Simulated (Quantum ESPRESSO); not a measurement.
## Strain and the band edges of CeO2

What does a small strain do to the gap and valleys of CeO2? The cell was relaxed beforehand at this level; its volume lies 3.5 % over that of the starting entry.

Program: Quantum ESPRESSO 7.5. Level of theory: DFT PBE, scalar-relativistic, plane waves, SSSP efficiency pseudopotentials. Results are calculated unless marked as measured.

The experiments to compare with:

For CeO2, fluorite (bulk CeO2, literature), “Strengths of covalent bonds in LnO2 determined from O K-edge XANES spectra using a Hubbard model” (2023, pmc:10646950) quotes earlier work: band gap (O 2p to Ce 4f charge-transfer optical gap, earlier measurement) 3.23 ± 0.05 eV [Literature optical onset of the O 2p to Ce 4f charge-transfer band].

### 1. Set-up

It takes space group Fm-3m (No. 225, cubic). The conventional cell has a = 5.469 Å, b = 5.469 Å, c = 5.469 Å, α = 90.00°, β = 90.00°, γ = 90.00°. Nearest to Ce lie 8 O at 2.37 Å. O has 4 Ce at 2.37 Å nearest. Farther neighbours and most contacts between anions are not listed.

### 2. Ground state

The self-consistent density of the unstrained cell, on which its band runs build.

Contents of scf.in:

```
&CONTROL
  calculation = 'scf'
  prefix      = 'x'
  outdir      = './tmp'
  pseudo_dir  = './pseudo'
  tprnfor     = .true.
  tstress     = .true.
/
&SYSTEM
  ibrav       = 0
  nat         = 3
  ntyp        = 2
  ecutwfc     = 60.0
  ecutrho     = 480.0
  occupations = 'fixed'
  nbnd        = 14
/
&ELECTRONS
  conv_thr         = 1.0d-12
  mixing_beta      = 0.7
  electron_maxstep = 100
/
ATOMIC_SPECIES
 Ce    140.1160  Ce.upf
 O      15.9990  O.upf
CELL_PARAMETERS angstrom
     0.000000000    2.734459419    2.734459419
     2.734459419    0.000000000    2.734459419
     2.734459419    2.734459419    0.000000000
ATOMIC_POSITIONS crystal
 Ce     0.000000000   0.000000000   0.000000000
 O      0.250000000   0.250000000   0.250000000
 O      0.750000000   0.750000000   0.750000000
K_POINTS automatic
 8 8 8 0 0 0
```

Launch:

```sh
> OMP_NUM_THREADS=1 mpirun -n 4 pw.x -nk 4 -in scf.in > scf.out
```

The log of the run:

```text
Program PWSCF v.7.5

     This program is part of the open-source Quantum ESPRESSO suite
     for quantum simulation of materials; please cite
         "P. Giannozzi et al., J. Phys.:Condens. Matter 21 395502 (2009);
         "P. Giannozzi et al., J. Phys.:Condens. Matter 29 465901 (2017);
         "P. Giannozzi et al., J. Chem. Phys. 152 154105 (2020);
     in publications or presentations arising from this work. More details at

     file Ce.upf: wavefunction(s)  6S 0P 5D 0D 4F 0F renormalized
[...]
Total force =     0.000000     Total SCF correction =     0.000000

     Computing stress (Cartesian axis) and pressure

          total   stress  (Ry/bohr**3)                   (kbar)     P=       -0.26
[...]
-0.00000000  -0.00000178  -0.00000000           -0.00       -0.26       -0.00
  -0.00000000  -0.00000000  -0.00000178           -0.00       -0.00       -0.26

     Writing all to output data dir ./tmp/x.save/ :
     XML data file, charge density, pseudopotentials, collected wavefunctions

   JOB DONE.
[key lines of the parts left out:]
!    total energy              =    -565.84056998 Ry
convergence has been achieved in  73 iterations
```

The job ended after 83 s (4 MPI ranks of Arm Neoverse V1, shared host; peak memory 0.2 GiB; 5.5 min of CPU time).

Numbers from this step:

| Property | Result |
| --- | --- |
| free energy | -7698.6532 eV |
| energy per atom | -2566.2177 eV |
| volume per atom | 13.63 Å³ |
| pressure | -0.02600 GPa |
| gap on the ground-state mesh | 1.856 eV |

At this level the gap is 1.86 eV on the k-mesh of the self-consistent run, which can miss the band edges.

### 3. Curvature at the band edges

The curvature is taken from levels at small steps around each extremum, in 13 directions and at two step lengths.

Contents of bands.in:

```
&CONTROL
  verbosity = 'high'
  calculation = 'bands'
  prefix      = 'x'
  outdir      = './tmp'
  pseudo_dir  = './pseudo'
/
&SYSTEM
  nbnd = 21
  ibrav       = 0
  nat         = 3
  ntyp        = 2
  ecutwfc     = 60.0
  ecutrho     = 480.0
  occupations = 'fixed'
/
&ELECTRONS
  diago_full_acc = .true.
  diago_thr_init = 1.0d-9
  conv_thr         = 1.0d-12
  mixing_beta      = 0.7
  electron_maxstep = 100
/
ATOMIC_SPECIES
 Ce    140.1160  Ce.upf
 O      15.9990  O.upf
CELL_PARAMETERS angstrom
     0.000000000    2.734459419    2.734459419
     2.734459419    0.000000000    2.734459419
     2.734459419    2.734459419    0.000000000
ATOMIC_POSITIONS crystal
 Ce     0.000000000   0.000000000   0.000000000
 O      0.250000000   0.250000000   0.250000000
 O      0.750000000   0.750000000   0.750000000
K_POINTS crystal
 159
   0.000000000  0.000000000 -0.500000000 1
   0.000000000  0.017408109 -0.482591891 1
   0.017408109  0.000000000 -0.482591891 1
   0.017408109  0.017408109 -0.500000000 1
   0.012309392  0.012309392 -0.475381216 1
  -0.012309392  0.012309392 -0.500000000 1
   0.012309392  0.024618784 -0.487690608 1
  -0.012309392  0.000000000 -0.487690608 1
      [... 151 more points cut here ...]
```

Launch:

```sh
> OMP_NUM_THREADS=1 mpirun -n 4 pw.x -nk 4 -in bands.in > bands.out
```

The log of the run:

```text
[banner, memory and clock lines left out]
Program PWSCF v.7.5

     file Ce.upf: wavefunction(s)  6S 0P 5D 0D 4F 0F renormalized
     file O.upf: wavefunction(s)  2P renormalized

     Atomic positions and unit cell read from directory:
     ./tmp/x.save/

     Message from routine setup:
     using ibrav=0 with symmetry is DISCOURAGED, use correct ibrav instead

     G-vector sticks info

     bravais-lattice index     =            0
     lattice parameter (alat)  =       7.3078  a.u.
     unit-cell volume          =     275.9568 (a.u.)^3
[...]
13.0924  13.0935  13.1653  17.1893  17.2017

          k =-0.3536-0.3289 0.3536 (  2150 PWs)   bands (ev):

[...]
13.0924  13.0935  13.1653  17.1893  17.2017

          k =-0.3536-0.3536 0.3782 (  2150 PWs)   bands (ev):

[...]
13.0924  13.0935  13.1653  17.1893  17.2017

     [... levels at further points cut ...]
          k = 0.0284-0.4073 0.3505 (  2168 PWs)   bands (ev):

   -21.8347  -7.3990  -6.8090  -4.4671  -2.9772  -2.5810   7.9364   8.1711
     8.4395   9.2299   9.2479  10.4541  12.4006  12.5309  12.6242  12.6803
    12.7620  12.8369  13.2092  16.6096  17.6516

     XML data file, pseudopotentials, collected wavefunctions
```

The job ended after 28 s (4 MPI ranks; peak memory 0.17 GiB).

Numbers from this step:

- gap: 1.847 eV
- least direct gap at the extrema: 1.932 eV

Principal masses from central differences at 0.008 and 0.03 1/Å; none where several bands meet, where no mass tensor could be fitted or where the gap at the point is too small for a parabola; 0.04 and 0.08 1/Å away from Γ, extrapolated to zero step, since the plane-wave count jumps with k. Band extrema:

```tsv
band	point	k1	k2	k3	valleys in the zone	degeneracy	E - E_VBM (eV)	direct gap there (eV)	m1 (m_e)	m2 (m_e)	m3 (m_e)	DOS mass of one valley (m_e)	conductivity mass (m_e)	non-parabolicity (1/eV)
conduction	L	0	0	-0.5	4	1	1.847	2.624	1.46	11.6	11.6	5.79	3.49	-
conduction	X	0	-0.5	-0.5	3	1	1.886	2.458	2.68	2.68	9.75	4.13	3.54	-
valence	Γ-K 0.71	0	0.2679	-0.2679	12	1	0	1.932	1.1	1.43	2.09	1.48	1.43	-
```

The refined gap is 1.847 eV, 9 meV under the value on the ground-state mesh, which misses an extremum. Spin–orbit coupling is left out, and with these heavy atoms it can move the edges and change the masses.

### 4. Ground state of the strained cell: uniform, +1 %

Uniform scaling of the cell gives the volume potentials and the stiffness against it.

The cell differs from the one that the last finished run ended in (a 3.867 → 3.906 Å, b 3.867 → 3.906 Å, c 3.867 → 3.906 Å).

scf.in, as its differences from that of step 2:

```diff
@@ -18,3 +18,3 @@
 &ELECTRONS
-  conv_thr         = 1.0d-12
+  conv_thr         = 1.0d-10
   mixing_beta      = 0.7
@@ -26,5 +26,5 @@
 CELL_PARAMETERS angstrom
-     0.000000000    2.734459419    2.734459419
-     2.734459419    0.000000000    2.734459419
-     2.734459419    2.734459419    0.000000000
+     0.000000000    2.761804013    2.761804013
+     2.761804013    0.000000000    2.761804013
+     2.761804013    2.761804013    0.000000000
 ATOMIC_POSITIONS crystal
@@ -34,2 +34,2 @@
 K_POINTS automatic
- 8 8 8 0 0 0
+ 6 6 6 0 0 0
```

Launch:

```sh
> OMP_NUM_THREADS=1 mpirun -n 4 pw.x -nk 4 -in scf.in > scf.out
```

The log of the run:

```text
[banner, memory and clock lines left out]
Program PWSCF v.7.5

     file Ce.upf: wavefunction(s)  6S 0P 5D 0D 4F 0F renormalized
     file O.upf: wavefunction(s)  2P renormalized
     Message from routine setup:
     using ibrav=0 with symmetry is DISCOURAGED, use correct ibrav instead

     G-vector sticks info

     bravais-lattice index     =            0
     lattice parameter (alat)  =       7.3809  a.u.
     unit-cell volume          =     284.3185 (a.u.)^3
[...]
atom    3 type  2   force =     0.00000000   -0.00000000   -0.00000000

     Total force =     0.000000     Total SCF correction =     0.000000

     Computing stress (Cartesian axis) and pressure

          total   stress  (Ry/bohr**3)                   (kbar)     P=      -48.83
[...]
0.00000000  -0.00033196   0.00000000            0.00      -48.83        0.00
   0.00000000   0.00000000  -0.00033196            0.00        0.00      -48.83

     XML data file, charge density, pseudopotentials, collected wavefunctions
[key lines of the parts left out:]
!    total energy              =    -565.83930344 Ry
convergence has been achieved in  73 iterations
```

Run time: 65 s. Hardware: 4 MPI ranks; peak memory 0.32 GiB.

The run ends at a pressure of -4.88 GPa.

### 5. Strained cell: uniform, +1 %

The levels at the band extrema in this cell.

Contents of bands.in:

```
&CONTROL
  verbosity = 'high'
  calculation = 'bands'
  prefix      = 'x'
  outdir      = './tmp'
  pseudo_dir  = './pseudo'
/
&SYSTEM
  nbnd = 18
  ibrav       = 0
  nat         = 3
  ntyp        = 2
  ecutwfc     = 60.0
  ecutrho     = 480.0
  occupations = 'fixed'
/
&ELECTRONS
  diago_full_acc = .true.
  diago_thr_init = 1.0d-9
  conv_thr         = 1.0d-10
  mixing_beta      = 0.7
  electron_maxstep = 100
/
ATOMIC_SPECIES
 Ce    140.1160  Ce.upf
 O      15.9990  O.upf
CELL_PARAMETERS angstrom
     0.000000000    2.761804013    2.761804013
     2.761804013    0.000000000    2.761804013
     2.761804013    2.761804013    0.000000000
ATOMIC_POSITIONS crystal
 Ce     0.000000000   0.000000000   0.000000000
 O      0.250000000   0.250000000   0.250000000
 O      0.750000000   0.750000000   0.750000000
K_POINTS crystal
 13
   0.000000000  0.500000000  0.000000000 1
   0.500000000  0.000000000  0.000000000 1
   0.000000000  0.000000000  0.500000000 1
   0.500000000  0.500000000  0.500000000 1
   0.000000000  0.500000000  0.500000000 1
   0.500000000  0.000000000  0.500000000 1
   0.500000000  0.500000000  0.000000000 1
   0.000000000 -0.267929099  0.267929099 1
  -0.267929099  0.000000000  0.267929099 1
  -0.267929099  0.267929099  0.000000000 1
  -0.267929099  0.464141802 -0.267929099 1
  -0.267929099 -0.267929099  0.464141802 1
   0.464141802 -0.267929099 -0.267929099 1
```

Launch:

```sh
> OMP_NUM_THREADS=1 mpirun -n 4 pw.x -nk 4 -in bands.in > bands.out
```

The log of the run:

```text
[banner, memory and clock lines left out]
Program PWSCF v.7.5

     file Ce.upf: wavefunction(s)  6S 0P 5D 0D 4F 0F renormalized
     file O.upf: wavefunction(s)  2P renormalized

     Atomic positions and unit cell read from directory:
     ./tmp/x.save/

     Message from routine setup:
     using ibrav=0 with symmetry is DISCOURAGED, use correct ibrav instead

     G-vector sticks info

     bravais-lattice index     =            0
     lattice parameter (alat)  =       7.3809  a.u.
     unit-cell volume          =     284.3185 (a.u.)^3
[...]
-22.3947  -8.0968  -5.9828  -4.9465  -4.9465  -2.4677   7.3036   7.3036
[...]
12.5029  12.5029

          k = 0.3536 0.3536-0.3536 (  2252 PWs)   bands (ev):

[...]
12.5029  12.5029

          k = 0.3536 0.3536 0.3536 (  2252 PWs)   bands (ev):

[...]
12.5029  12.5029

     [... levels at further points cut ...]
          k =-0.7071 0.3282 0.3282 (  2247 PWs)   bands (ev):

   -22.3840  -7.6841  -7.1709  -4.9772  -3.4743  -3.2268   7.5364   7.8251
     8.1050   8.7693   8.8265  10.0059  11.8485  11.9700  12.0664  12.1410
    12.1452  12.2604

     XML data file, pseudopotentials, collected wavefunctions
```

Run time: 5 s. Hardware: 4 MPI ranks; peak memory 0.32 GiB.

From the highest filled level of the list; bands 1 to 12 are filled. Levels at the listed points:

```tsv
k1	k2	k3	band 10 (eV)	band 11 (eV)	band 12 (eV)	band 13 (eV)	band 14 (eV)	band 15 (eV)
0	0.5	0	-1.15	-0.7528	-0.7528	1.764	1.918	1.918
0.5	0	0	-1.15	-0.7528	-0.7528	1.764	1.918	1.918
0	0	0.5	-1.15	-0.7528	-0.7528	1.764	1.918	1.918
0.5	0.5	0.5	-1.15	-0.7528	-0.7528	1.764	1.918	1.918
0	0.5	0.5	-0.6782	-0.6782	-0.5219	1.802	1.876	1.876
0.5	0	0.5	-0.6782	-0.6782	-0.5219	1.802	1.876	1.876
0.5	0.5	0	-0.6782	-0.6782	-0.5219	1.802	1.876	1.876
0	-0.2679	0.2679	-1.237	-1.179	0	1.843	1.964	2.061
-0.2679	0	0.2679	-1.237	-1.179	0	1.843	1.964	2.061
-0.2679	0.2679	0	-1.237	-1.179	0	1.843	1.964	2.061
-0.2679	0.4641	-0.2679	-1.237	-1.179	0	1.843	1.964	2.061
-0.2679	-0.2679	0.4641	-1.237	-1.179	0	1.843	1.964	2.061
0.4641	-0.2679	-0.2679	-1.237	-1.179	0	1.843	1.964	2.061
```

### 6. Ground state of the strained cell: uniform, -1 %

The same strain reversed: the difference of the two runs gives the linear term.

The cell differs from the one that the last finished run ended in (a 3.906 → 3.828 Å, b 3.906 → 3.828 Å, c 3.906 → 3.828 Å).

scf.in, as its differences from that of step 4:

```diff
@@ -26,5 +26,5 @@
 CELL_PARAMETERS angstrom
-     0.000000000    2.761804013    2.761804013
-     2.761804013    0.000000000    2.761804013
-     2.761804013    2.761804013    0.000000000
+     0.000000000    2.707114825    2.707114825
+     2.707114825    0.000000000    2.707114825
+     2.707114825    2.707114825    0.000000000
 ATOMIC_POSITIONS crystal
```

Launch:

```sh
> OMP_NUM_THREADS=1 mpirun -n 4 pw.x -nk 4 -in scf.in > scf.out
```

The log of the run:

```text
[banner, memory and clock lines left out]
Program PWSCF v.7.5

     file Ce.upf: wavefunction(s)  6S 0P 5D 0D 4F 0F renormalized
     file O.upf: wavefunction(s)  2P renormalized
     Message from routine setup:
     using ibrav=0 with symmetry is DISCOURAGED, use correct ibrav instead

     G-vector sticks info

     bravais-lattice index     =            0
     lattice parameter (alat)  =       7.2347  a.u.
     unit-cell volume          =     267.7606 (a.u.)^3
[...]
atom    3 type  2   force =    -0.00000000   -0.00000000    0.00000000

     Total force =     0.000000     Total SCF correction =     0.000000

     Computing stress (Cartesian axis) and pressure

          total   stress  (Ry/bohr**3)                   (kbar)     P=       55.86
[...]
-0.00000000   0.00037974   0.00000000           -0.00       55.86        0.00
   0.00000000   0.00000000   0.00037974            0.00        0.00       55.86

     XML data file, charge density, pseudopotentials, collected wavefunctions
[key lines of the parts left out:]
!    total energy              =    -565.83889246 Ry
convergence has been achieved in  49 iterations
```

The job ended after 42 s (4 MPI ranks; peak memory 0.32 GiB).

The run ends at a pressure of 5.59 GPa.

### 7. Strained cell: uniform, -1 %

bands.in, as its differences from that of step 5:

```diff
@@ -27,5 +27,5 @@
 CELL_PARAMETERS angstrom
-     0.000000000    2.761804013    2.761804013
-     2.761804013    0.000000000    2.761804013
-     2.761804013    2.761804013    0.000000000
+     0.000000000    2.707114825    2.707114825
+     2.707114825    0.000000000    2.707114825
+     2.707114825    2.707114825    0.000000000
 ATOMIC_POSITIONS crystal
```

Launch:

```sh
> OMP_NUM_THREADS=1 mpirun -n 4 pw.x -nk 4 -in bands.in > bands.out
```

The log of the run:

```text
[banner, memory and clock lines left out]
Program PWSCF v.7.5

     file Ce.upf: wavefunction(s)  6S 0P 5D 0D 4F 0F renormalized
     file O.upf: wavefunction(s)  2P renormalized

     Atomic positions and unit cell read from directory:
     ./tmp/x.save/

     Message from routine setup:
     using ibrav=0 with symmetry is DISCOURAGED, use correct ibrav instead

     G-vector sticks info

     bravais-lattice index     =            0
     lattice parameter (alat)  =       7.2347  a.u.
     unit-cell volume          =     267.7606 (a.u.)^3
[...]
-21.2833  -7.5113  -5.2502  -3.8786  -3.8786  -1.2081   7.9534   7.9534
[...]
13.7148  13.7148

          k = 0.3536 0.3536-0.3536 (  2120 PWs)   bands (ev):

[...]
13.7148  13.7148

          k = 0.3536 0.3536 0.3536 (  2120 PWs)   bands (ev):

[...]
13.7148  13.7148

     [... levels at further points cut ...]
          k =-0.7071 0.3282 0.3282 (  2109 PWs)   bands (ev):

   -21.2690  -7.0495  -6.5022  -3.9177  -2.3192  -2.0679   8.3394   8.5185
     8.9014   9.6227   9.6303  10.9528  12.9768  13.1212  13.2234  13.3090
    13.3170  13.4427

     XML data file, pseudopotentials, collected wavefunctions
```

The job ended after 4.6 s (4 MPI ranks; peak memory 0.32 GiB).

From the highest filled level of the list; bands 1 to 12 are filled. Levels at the listed points:

```tsv
k1	k2	k3	band 10 (eV)	band 11 (eV)	band 12 (eV)	band 13 (eV)	band 14 (eV)	band 15 (eV)
0	0.5	0	-1.226	-0.8018	-0.8018	1.932	2.116	2.116
0.5	0	0	-1.226	-0.8018	-0.8018	1.932	2.116	2.116
0	0	0.5	-1.226	-0.8018	-0.8018	1.932	2.116	2.116
0.5	0.5	0.5	-1.226	-0.8018	-0.8018	1.932	2.116	2.116
0	0.5	0.5	-0.81	-0.81	-0.628	1.972	2.071	2.071
0.5	0	0.5	-0.81	-0.81	-0.628	1.972	2.071	2.071
0.5	0.5	0	-0.81	-0.81	-0.628	1.972	2.071	2.071
0	-0.2679	0.2679	-1.33	-1.323	0	2.024	2.168	2.271
-0.2679	0	0.2679	-1.33	-1.323	0	2.024	2.168	2.271
-0.2679	0.2679	0	-1.33	-1.323	0	2.024	2.168	2.271
-0.2679	0.4641	-0.2679	-1.33	-1.323	0	2.024	2.168	2.271
-0.2679	-0.2679	0.4641	-1.33	-1.323	0	2.024	2.168	2.271
0.4641	-0.2679	-0.2679	-1.33	-1.323	0	2.024	2.168	2.271
```

### 8. Ground state of the strained cell: along z, +1 %

A stretch along z lowers the symmetry: it can split degenerate edges and shift valleys on the z axis against those on x and y.

The cell differs from the one that the last finished run ended in (a 3.828 → 3.886 Å, b 3.828 → 3.886 Å, c 3.828 → 3.867 Å, γ 60.0 → 59.7°).

scf.in, as its differences from that of step 6:

```diff
@@ -26,5 +26,5 @@
 CELL_PARAMETERS angstrom
-     0.000000000    2.707114825    2.707114825
-     2.707114825    0.000000000    2.707114825
-     2.707114825    2.707114825    0.000000000
+     0.000000000    2.734459419    2.761804013
+     2.734459419    0.000000000    2.761804013
+     2.734459419    2.734459419    0.000000000
 ATOMIC_POSITIONS crystal
```

Launch:

```sh
> OMP_NUM_THREADS=1 mpirun -n 4 pw.x -nk 4 -in scf.in > scf.out
```

The log of the run:

```text
[banner, memory and clock lines left out]
Program PWSCF v.7.5

     file Ce.upf: wavefunction(s)  6S 0P 5D 0D 4F 0F renormalized
     file O.upf: wavefunction(s)  2P renormalized
     Message from routine setup:
     using ibrav=0 with symmetry is DISCOURAGED, use correct ibrav instead

     G-vector sticks info

     bravais-lattice index     =            0
     lattice parameter (alat)  =       7.3444  a.u.
     unit-cell volume          =     278.7163 (a.u.)^3
[...]
atom    3 type  2   force =    -0.00000000    0.00000000   -0.00000000

     Total force =     0.000000     Total SCF correction =     0.000000

     Computing stress (Cartesian axis) and pressure

          total   stress  (Ry/bohr**3)                   (kbar)     P=      -17.19
[...]
-0.00000000  -0.00006441  -0.00000000           -0.00       -9.47       -0.00
   0.00000000  -0.00000000  -0.00022169            0.00       -0.00      -32.61

     XML data file, charge density, pseudopotentials, collected wavefunctions
[key lines of the parts left out:]
!    total energy              =    -565.84031404 Ry
convergence has been achieved in  46 iterations
```

Run time: 55 s. Hardware: 4 MPI ranks; peak memory 0.32 GiB; 3.6 min of CPU time.

The run ends at a pressure of -1.72 GPa.

(Continued in part 2 of 3.)

[Launcher and loader lines and one remark on files are left out of these logs.]

[Logs are printed without paths, hosts, clocks, repeated set-up lines and the standing remarks that a program may print on its own settings, such as how far it seeks lower states.]

[Hosts, paths, dates, database ids (printed as entryN), source tags and the programs' standing remarks are cut or masked in the printed files.]
